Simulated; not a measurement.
# Magnetic state of PrSn3 from several starts

Aim: find out whether PrSn3 carries moments, and which collinear order costs least.

Calculated with an electronic-structure code; r²SCAN; plane-wave spin-polarised DFT, collinear, default PAW files, self-consistent single point.

Report form: the programs' logs are mostly left out.

In doubt: a part-filled 4f shell, where there is one, can sit in one of many states (steps 2, 3, 4, 5), so energies may not be the lowest and differences between runs may mislead.

## (1) Starting point

The structure is cubic, space group Pm-3m (No. 221). Conventional cell: a = 4.716 Å, b = 4.716 Å, c = 4.716 Å, α = 90.00°, β = 90.00°, γ = 90.00°. Pr has 12 Sn at 3.33 Å nearest. Nearest to Sn lie 4 Pr at 3.33 Å and 8 Sn at 3.33 Å. Farther neighbours are not listed.

## (2) Run 1 (ferro +)

A self-consistent run from these starting moments shows which magnetic state they lead to.

All moments start parallel, the simplest order.

File input.yaml:

```yaml
crystal:
  lattice:
    - [4.716, 0.0, 0.0]
    - [0.0, 4.716, 0.0]
    - [0.0, 0.0, 4.716]
  atoms:
    - { symbol: Pr, position: [0.0, 0.0, 0.0], spin: 2.0 }
    - { symbol: Sn, position: [0.0, 0.5, 0.5] }
    - { symbol: Sn, position: [0.5, 0.0, 0.5] }
    - { symbol: Sn, position: [0.5, 0.5, 0.0] }
magnetization:
  spin_polarized: true
kpoints:
  mp_grid: { grid: [8, 8, 8] }
hamiltonian:
  xc: r2scan
scf:
  occupations: { method: fermi_dirac, width: 0.15 }
  lower_state_search: "off"
checkpoint:
  write: ground.run
  compress: false
  write_wavefunctions: false
  write_every: 100000
```

On the command line:

```bash
$ dft run input.yaml --threads 2 --pin off --max-ram 5120MiB --backend cpu --events-out ev --progress --plain --runs-dir out
```

The job ended after 84 s (2 threads of Arm Neoverse V2, shared host; peak memory 0.7 GiB).

Site moment by atom:

```csv
atom,site moment (μB)
Pr1,2.29
Sn2,0.00
Sn3,0.00
Sn4,0.00
```

The run ends ferromagnetic, with moments up to 2.29 μB.

## (3) Start 2: antiferro q=(0,0,1/2) +−

Wavevectors q are in fractions of the reciprocal vectors of the first cell as typed.

Now an order with opposed moments, at the same cutoff and smearing.

This order needs a doubled cell of 8 atoms.

input.yaml, the sections that differ from step 2:

```yaml
crystal:
  lattice:
    - [4.716, 0.0, 0.0]
    - [0.0, 4.716, 0.0]
    - [0.0, 0.0, 9.432]
  atoms:
    - { symbol: Pr, position: [0.0, 0.0, 0.0], spin: 2.0 }
    - { symbol: Pr, position: [0.0, 0.0, 0.5], spin: -2.0 }
    - { symbol: Sn, position: [0.0, 0.5, 0.25] }
    - { symbol: Sn, position: [0.0, 0.5, 0.75] }
    - { symbol: Sn, position: [0.5, 0.0, 0.25] }
    - { symbol: Sn, position: [0.5, 0.0, 0.75] }
    - { symbol: Sn, position: [0.5, 0.5, 0.0] }
    - { symbol: Sn, position: [0.5, 0.5, 0.5] }
kpoints:
  mp_grid: { grid: [8, 8, 4] }
output:
  write_density: true
  write_potential: true
  elf: true
  volumetric_format: npy
# magnetization, hamiltonian, scf, checkpoint: as in step 2
```

It took 3 min on 2 threads; peak memory 1.5 GiB; 5.7 min of CPU time.

Site moment by atom:

```csv
atom,site moment (μB)
Pr1,2.33
Pr2,-2.33
Sn3,0.00
Sn4,0.00
Sn5,0.00
Sn6,0.00
Sn7,0.00
Sn8,0.00
```

The run ends antiferromagnetic, with moments up to 2.33 μB, 5.08 meV an atom below the first run in free energy.

## (4) Order 3, typed as antiferro q=(0,1/2,1/2) +−

The density is converged from the given moments; the state reached depends on that start.

The cell is doubled to 8 atoms to hold this order.

This run holds the same structure in another cell (b 4.716 → 9.432 Å, c 9.432 → 6.669 Å, α 90.0 → 45.0°).

input.yaml, the sections that differ from step 3:

```yaml
crystal:
  lattice:
    - [4.716, 0.0, 0.0]
    - [0.0, 9.432, 0.0]
    - [0.0, 4.716, 4.716]
  atoms:
    - { symbol: Pr, position: [0.0, 0.0, 0.0], spin: 2.0 }
    - { symbol: Pr, position: [0.0, 0.5, 0.0], spin: -2.0 }
    - { symbol: Sn, position: [0.0, 0.0, 0.5] }
    - { symbol: Sn, position: [0.0, 0.5, 0.5] }
    - { symbol: Sn, position: [0.5, 0.75, 0.5] }
    - { symbol: Sn, position: [0.5, 0.25, 0.5] }
    - { symbol: Sn, position: [0.5, 0.25, 0.0] }
    - { symbol: Sn, position: [0.5, 0.75, 0.0] }
kpoints:
  mp_grid: { grid: [8, 4, 8] }
# magnetization, hamiltonian, scf, checkpoint: as in step 3
# output: removed
```

Elapsed: 3.4 min, on 2 threads; peak memory 1.7 GiB.

Site moment by atom:

```csv
atom,site moment (μB)
Pr1,2.33
Pr2,-2.33
Sn3,0.00
Sn4,0.00
Sn5,0.00
Sn6,0.00
Sn7,0.00
Sn8,0.00
```

The run ends antiferromagnetic, with moments up to 2.33 μB, 2.98 meV an atom below the first run in free energy.

## (5) Order 4, typed as antiferro q=(1/2,1/2,1/2) +−

This order needs a doubled cell of 8 atoms.

This run holds the same structure in another cell (a 4.716 → 9.432 Å, b 9.432 → 6.669 Å, α 45.0 → 60.0°, β 90.0 → 45.0°, γ 90.0 → 45.0°).

input.yaml, the sections that differ from step 4:

```yaml
crystal:
  lattice:
    - [9.432, 0.0, 0.0]
    - [4.716, 4.716, 0.0]
    - [4.716, 0.0, 4.716]
  atoms:
    - { symbol: Pr, position: [0.0, 0.0, 0.0], spin: 2.0 }
    - { symbol: Pr, position: [0.5, 0.0, 0.0], spin: -2.0 }
    - { symbol: Sn, position: [0.5, 0.5, 0.5] }
    - { symbol: Sn, position: [0.0, 0.5, 0.5] }
    - { symbol: Sn, position: [0.0, 0.0, 0.5] }
    - { symbol: Sn, position: [0.5, 0.0, 0.5] }
    - { symbol: Sn, position: [0.0, 0.5, 0.0] }
    - { symbol: Sn, position: [0.5, 0.5, 0.0] }
kpoints:
  mp_grid: { grid: [4, 8, 8] }
# magnetization, hamiltonian, scf, checkpoint: as in step 4
```

Run time: 1.7 min. Hardware: 2 threads; peak memory 1.5 GiB.

The run ends antiferromagnetic, with moments up to 2.31 μB, 1.13 meV an atom above the first run in free energy.

## (6) The states side by side

Lowest of the starts tried; no proof of the ground state. Ranking, by row:

```csv
typed order,final state,order kept,energy over the lowest (meV an atom),energy (meV a magnetic atom),largest moment (μB),net moment (μB a cell),atoms
"antiferro q=(0,0,1/2) +-",antiferromagnetic,yes,0,0,2.334,0,8
"antiferro q=(0,1/2,1/2) +-",antiferromagnetic,yes,2.094,8.376,2.326,0,8
ferro +,ferromagnetic,yes,5.075,20.3,2.293,2.375,4
"antiferro q=(1/2,1/2,1/2) +-",antiferromagnetic,yes,6.207,24.83,2.307,0,8
```

## (7) Summary of results

```json
{
  "lowest state found": "antiferromagnetic (typed antiferro q=(0,0,1/2) +−)",
  "largest site moment in that state": "2.33 μB",
  "net moment a cell in that state": "0 μB",
  "next state": "antiferromagnetic, 8.38 meV a magnetic atom higher"
}
```

**Reading.** Of the runs that finished, the antiferromagnetic state from the start «antiferro q=(0,0,1/2) +−» lies lowest, with moments up to 2.33 μB, 8.4 meV a magnetic atom below the next, another antiferromagnetic state. The moments on Pr change by no more than 2 % between the orders, so they keep their size. These are free energies at a smearing of 0.15 eV.

Caveats: Only free energies at a smearing of 0.15 eV are compared; with states at the Fermi level the differences shift at zero width. Only the starts of this study were tried; further patterns, canted and longer-period orders are not in the ranking. The cell is a database entry; whether it is the phase that this substance takes at low temperature was not checked, so the results belong to this structure alone. The program's own search for lower states was off in the run that this rests on. Open f shells have many stationary orbital fillings and no spin–orbit coupling acts here, so the state need not be the lowest and spin-only moments miss the orbital part.

[Logs and program files are shortened in this print: banners, set-up blocks, solver, clock and traceback lines can be left out without a mark of their own.]

[Logs are printed without paths, hosts, clocks, repeated set-up lines and the standing remarks that a program may print on its own settings, such as how far it seeks lower states.]

[Hosts, paths, dates, database ids (printed as entryN), source tags and the programs' standing remarks are cut or masked in the printed files.]

[Where a cell is said to come from a database of computed structures, the database is the Materials Project.]
